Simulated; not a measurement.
# V_P-Be_B in BP (F-43m), charge +3, part 2 of 2

How does the lattice of BP (F-43m) respond to V_P-Be_B at charge +3, and which states lie at the filling edge? The model is a cell of 54 host atoms with 1 site emptied and Be put on another atom's site.

Plane-wave PAW DFT, r2SCAN; relaxation and single points of a defect supercell at fixed charge in a uniform background.

So far: The starting structure; Geometry, r2SCAN.

## Step 3: Single point on the relaxed structure

Level of this step: plane-wave PAW DFT, r2SCAN; single point of a charged defect supercell on the structure relaxed with r2SCAN; PAW set soft_1.

This run also reports how far each state near the gap is spread, and the spin density at the nuclei.

Input file qp3_M1.point/input.yaml:

```yaml
crystal:
  checkpoint: "../qp3_M1.relax.run"
  host: checkpoint
total_charge: 3
basis:
  ecutwfc: 500
  xc_grid: 2
hamiltonian:
  xc: r2scan
  pseudopotentials: { kind: paw, paw: { folder: soft_1 } }
kpoints:
  mp_grid: { grid: [2, 2, 2], shift: [0.5, 0.5, 0.5] }
magnetization:
  spin_polarized: true
  initial_magnetization: 1
  spin_locking: { lock_magnetization: hard }
scf:
  occupations: { method: fixed }
  max_iter: 60
output:
  forces: true
  eigenvalues: true
  charged_corrections:
    epsilon: 9.31
    static_epsilon: 9.42
    defect_position: [0.291667, 0.625, 0.625]
  eigenstates: { localisation: true }
  populations: true
  efg: {}
checkpoint:
  read: "../qp3_M1.relax.run"
  write: "../qp3_M1.point.run"
  compress: false
  write_wavefunctions: false
  write_every: 100000
```

The run is started by

```sh
$ dft run input.yaml --threads 4 --pin off --max-ram 7536MiB --backend cpu --events-out ev --progress --plain --runs-dir out
```

Numbers of over 12 decimals in the logs are rounded to 6 here.

The program printed:

```text
[...]
crystal.checkpoint: the structure is that of <dir>, a `relax` run, at its step 18: its result, under r2scan at a charge of 3 e; 53 atoms read, 0 with a starting moment; crystal.structure_sha256 for this input is
[...]
Crystal: 53 atoms, lattice volume = 630.129 Å³
Basis set: ecut = 500 eV, 16049 PW (Γ), exchange–correlation on 144×144×144 points (8 copies of the dense FFT grid, shifted against one another)
Bands: 157, of which v1, the nominal top of the filled ones, is band 104 counted from 1 (103 counted from 0)
Symmetry: 1 space group operations
[...]
k-points: 4 of 8 (time reversal used)
[...]
Stability of the state it starts from, as read at its close in the collinear treatment: not read, because the mixer in use, unlike msr1, does not test its closes by its own steps (another_mixer); its run was given moments
Starting moments: Σ|m| = 1 μB on 53 of 53 sites; this step starts from the density that it was given
[...]
SCF iter   1: F=—  HF=-23948.454323 eV  |F-HF|=—  |Δ(HF+E_count)|=         —  Δρ=2.25e-7 (↑2.19e-7 ↓2.25e-7)  dr2=1.33e-9  dr2_τ=3.77e-12  dr2_m=3.23e-12  M=1.000 μB ∫|m|=1.069 μB  β_m=1.20  ethr=2.04e-12  ⟨swp⟩=3.5  Hψ=2934  notcnv=0
[...]
SCF iter   2: F=-23948.454323 eV  HF=-23948.454323 eV  |F-HF|=2.55e-10  |Δ(HF+E_count)|=  2.40e-10  Δρ=1.71e-7 (↑1.71e-7 ↓1.69e-7)  dr2=8.15e-10  dr2_τ=1.95e-12  dr2_m=1.20e-13  M=1.000 μB ∫|m|=1.069 μB  ethr=1.00e-12  ⟨swp⟩=1.2  Hψ=1290  notcnv=0
SCF 1 converged in 2 iterations: F = -23948.454323 eV  dr2 = 8.15e-10
[...]
this state was not tested for a lower state beside it, because the mixer in use, unlike msr1, does not test its closes by its own steps (another_mixer; see scf.mixing.algorithm and scf.lower_state_search)
SCF converged after 2 iterations
Magnetization: 1.0000 μB (104.0000 up, 103.0000 down)
Absolute magnetization: 1.0698 μB (∫|ρ↑−ρ↓|, with the PAW one-centre terms)
[...]
Per-site moments (μB) at R_I (Å): [(0.00613892, 0.804879), (0.015673, 0.805441), (0.00574289, 0.803117), [... 50 left out ...]
Free energy (F): -23948.454323 eV
[...]
Internal energy: -23948.454323 eV  (E = F + TS)
E sigma→0 (E₀):  -23948.454323 eV
Fermi energy:    8.408253 (↑ 8.485630, ↓ 8.139039) eV
[...]
--- Forces (eV/Å), atoms counted from 1 ---
  atom   1  B      0.00267775    -0.00300046     0.00046763
  atom   2  P     -0.00784479     0.00748391    -0.00100289
  [... 8 atoms left out ...]
  atom  11  P     -0.00765386     0.00609014     0.00109447
  [... 1 atom left out ...]
  atom  13  P     -0.00395573     0.00302131     0.00034105
  [... 1 atom left out ...]
  atom  15  P     -0.00726313     0.00844515    -0.00288716
  atom  16  B     -0.00107272    -0.00222015    -0.00117568
  [... 4 atoms left out ...]
  atom  21  P     -0.00230388     0.00218657     0.00062122
  [... 3 atoms left out ...]
  atom  25  P     -0.00280021     0.00112552     0.00176993
  [... 1 atom left out ...]
  atom  27  P     -0.00876896     0.01031989     0.00168467
  atom  28  B      0.00337031     0.00038073    -0.00205941
  [... 3 atoms left out ...]
  atom  32  B      0.00410392    -0.00287340     0.00147906
  [... 1 atom left out ...]
  atom  34  Be     0.01134857    -0.00796749    -0.00211363
  [... 19 atoms left out ...]
  max |Σ_I F_I| component: 2.94e-3 eV/Å
--- PAW observables at the nuclei: V_zz in 10²¹ V/m², potentials from the cell's mean, atoms counted from 1 ---
  [... 20 lines on atoms farther from the defect left out ...]
  atom  11  P  V_zz =    -3.079283   η = 0.1118   by run symmetry: allowed
            electrostatic potential = -1495.219085 V   contact ρ = 16084.473095 e/Å³   contact ρ_s (e/Å³): all electrons +0.056303, valence +0.044564
  [... 2 lines on atoms farther from the defect left out ...]
  atom  13  P  V_zz =    +1.888404   η = 0.5463   by run symmetry: allowed
[...]
atom  15  P  V_zz =    -2.455256   η = 0.1625   by run symmetry: allowed
[...]
atom  16  B  V_zz =    +3.458001   η = 0.0222   by run symmetry: allowed
[...]
atom  21  P  V_zz =    +1.899989   η = 0.5573   by run symmetry: allowed
[...]
atom  25  P  V_zz =    +1.897375   η = 0.5694   by run symmetry: allowed
[...]
atom  27  P  V_zz =    -3.316394   η = 0.0870   by run symmetry: allowed
[...]
atom  28  B  V_zz =    +3.488987   η = 0.0162   by run symmetry: allowed
[...]
atom  32  B  V_zz =    +3.466545   η = 0.0208   by run symmetry: allowed
[...]
atom  34  Be V_zz =    +1.327372   η = 0.0847   by run symmetry: allowed
[...]
--- Charged-cell corrections in eV (Makov–Payne, q = +3.000 e, ε = 9.310 of the electrons, 9.420 with the ions) ---
[...]
E_corr1          = +2.344829  (monopole, q²α_M/2εL)
  F Makov-Payne    = n/a  (the rows are of the electrons' constant alone; dft place-levels tells what screens the charge)
[...]
--- Band table (eV; the first three rows and the last of 8) ---
[...]
[... further k-points left out ...]
--- Löwdin populations: 53 sites ---
  site symbol       q [e]    m [muB]
     0      B      3.5966     0.0089
     1      P      4.2389     0.0282
  [... 8 atoms left out ...]
    10      P      4.7488     0.0676
  [... 1 atom left out ...]
    12      P      4.2479     0.0047
  [... 1 atom left out ...]
    14      P      4.7351     0.0532
    15      B      3.3417     0.0210
  [... 4 atoms left out ...]
    20      P      4.2476     0.0045
  [... 3 atoms left out ...]
    24      P      4.2475     0.0031
  [... 1 atom left out ...]
    26      P      4.7548     0.0735
    27      B      3.3391     0.0083
  [... 3 atoms left out ...]
    31      B      3.3411     0.0174
  [... 1 atom left out ...]
    33     Be      0.6114     0.0029
  [... 19 atoms left out ...]
  spilling = 0.009697 (of n_electrons = 207.000000)
```

Run time: 53 s. Hardware: 4 threads of Arm Neoverse V1, shared host; peak memory 2.9 GiB.

From eigenstates.tsv, first k-point; energies on the run's zero. The participation number counts the atoms that a state is spread over, of 53; bands count from 0.

```tsv
spin	band	energy (eV)	occupation	participation	largest share on	share
down	97	7.379	1.00	41.5	B22	0.04
down	98	7.401	1.00	43.2	B48	0.03
down	99	7.640	1.00	45.5	B9	0.04
down	100	7.882	1.00	34.5	P27	0.07
down	101	7.889	1.00	34.6	P15	0.08
down	102	8.139	1.00	12.3	B28	0.15
down	103	8.614	0.00	32.0	P27	0.07
down	104	8.643	0.00	32.0	P15	0.07
down	105	10.484	0.00	11.2	B28	0.26
down	106	10.492	0.00	11.2	B16	0.23
down	107	10.879	0.00	50.0	P8	0.03
up	98	7.348	1.00	43.2	B40	0.04
up	99	7.627	1.00	45.4	B9	0.04
up	100	7.787	1.00	34.5	P27	0.07
up	101	7.819	1.00	34.7	P15	0.08
up	102	8.099	1.00	12.4	B16	0.15
up	103	8.486	1.00	36.5	P27	0.05
up	104	8.558	0.00	35.0	P15	0.06
up	105	10.443	0.00	10.7	B16	0.23
up	106	10.454	0.00	10.9	B28	0.26
up	107	10.856	0.00	49.8	Be34	0.03
up	108	10.912	0.00	45.9	B16	0.05
```

Valence electrons by atom (Löwdin), nearest atoms first, with the excess over far atoms of the same element, which can also hold differences between inequivalent host sites (the log counts sites from 0):

```tsv
atom	distance from the centre (Å)	electrons	excess
Be34	1.05	0.611	-
P27	2.55	4.755	0.509
P11	2.56	4.749	0.503
P15	2.56	4.735	0.489
B32	2.77	3.341	-0.247
B28	2.77	3.339	-0.248
B16	2.77	3.342	-0.246
P25	3.35	4.247	0.001
```

The largest moments in the atoms' spheres: Be34 0.04, P27 0.03, P11 0.02, B50 0.02, B12 0.02, B46 0.02 μB.

Isotropic hyperfine couplings from the contact spin densities (Fermi contact term with core polarisation, no dipolar part), the largest:

```tsv
atom	isotope	distance from the centre (Å)	contact spin density (e/Å³)	A (MHz)
P27	31P	2.55	0.0648	17.4
P11	31P	2.56	0.0563	15.1
P15	31P	2.56	0.0372	10.0
P41	31P	5.17	0.0255	6.9
P19	31P	5.17	0.0255	6.8
P49	31P	5.17	0.0254	6.8
P43	31P	5.17	0.0246	6.6
P45	31P	4.04	0.0243	6.5
P8	31P	4.04	0.0224	6.0
P39	31P	5.16	0.0224	6.0
```

## Step 4: Outcome

```json
{
  "charge": "+3",
  "total moment": "1.00 μB, locked in the input",
  "energy gained in the first finished relaxation of this state as set up": "2.57 eV, from the randomly displaced start",
  "largest displacement from the ideal sites": "0.32 Å",
  "atoms nearest to the centre": "Be 1.05, P 2.55, P 2.56, P 2.56, B 2.77, B 2.77, B 2.77 Å",
  "states at the filling edge": "highest filled above lowest empty"
}
```

What this shows: At charge +3 the cell relaxes by 2.57 eV from its start (a figure that depends in part on that start) in its first finished relaxation; after the last one (r2SCAN) atoms stand up to 0.32 Å from the ideal sites. The energy fell by 2.574 eV from the randomly displaced start; against the sites as typed, B28 ends farthest off, by 0.32 Å, once the mean shift is taken out. Under r2SCAN at a 2×2×2 shifted mesh, the highest filled level lies above the lowest empty one, over k-points or spin channels, which fixed occupations don't describe. Under r2SCAN the spin or a carrier reads as spread out; as far as it is, those hyperfine couplings shrink as the cell grows and aren't those of a centre alone. Keep in mind: r2SCAN makes the gap too small and tends to spread out bound carriers.

[Logs are printed without paths, hosts, clocks, repeated set-up lines and the standing remarks that a program may print on its own settings, such as how far it seeks lower states.]

[Hosts, paths, dates, database ids (printed as entryN), source tags and the programs' standing remarks are cut or masked in the printed files.]

[A defect's name tells the site on which it was built; relaxed atoms can leave that site.]

[For some hosts the program warned that the k-mesh of the response run may be too coarse for force constants and the static dielectric constant; such warnings are not shown here.]
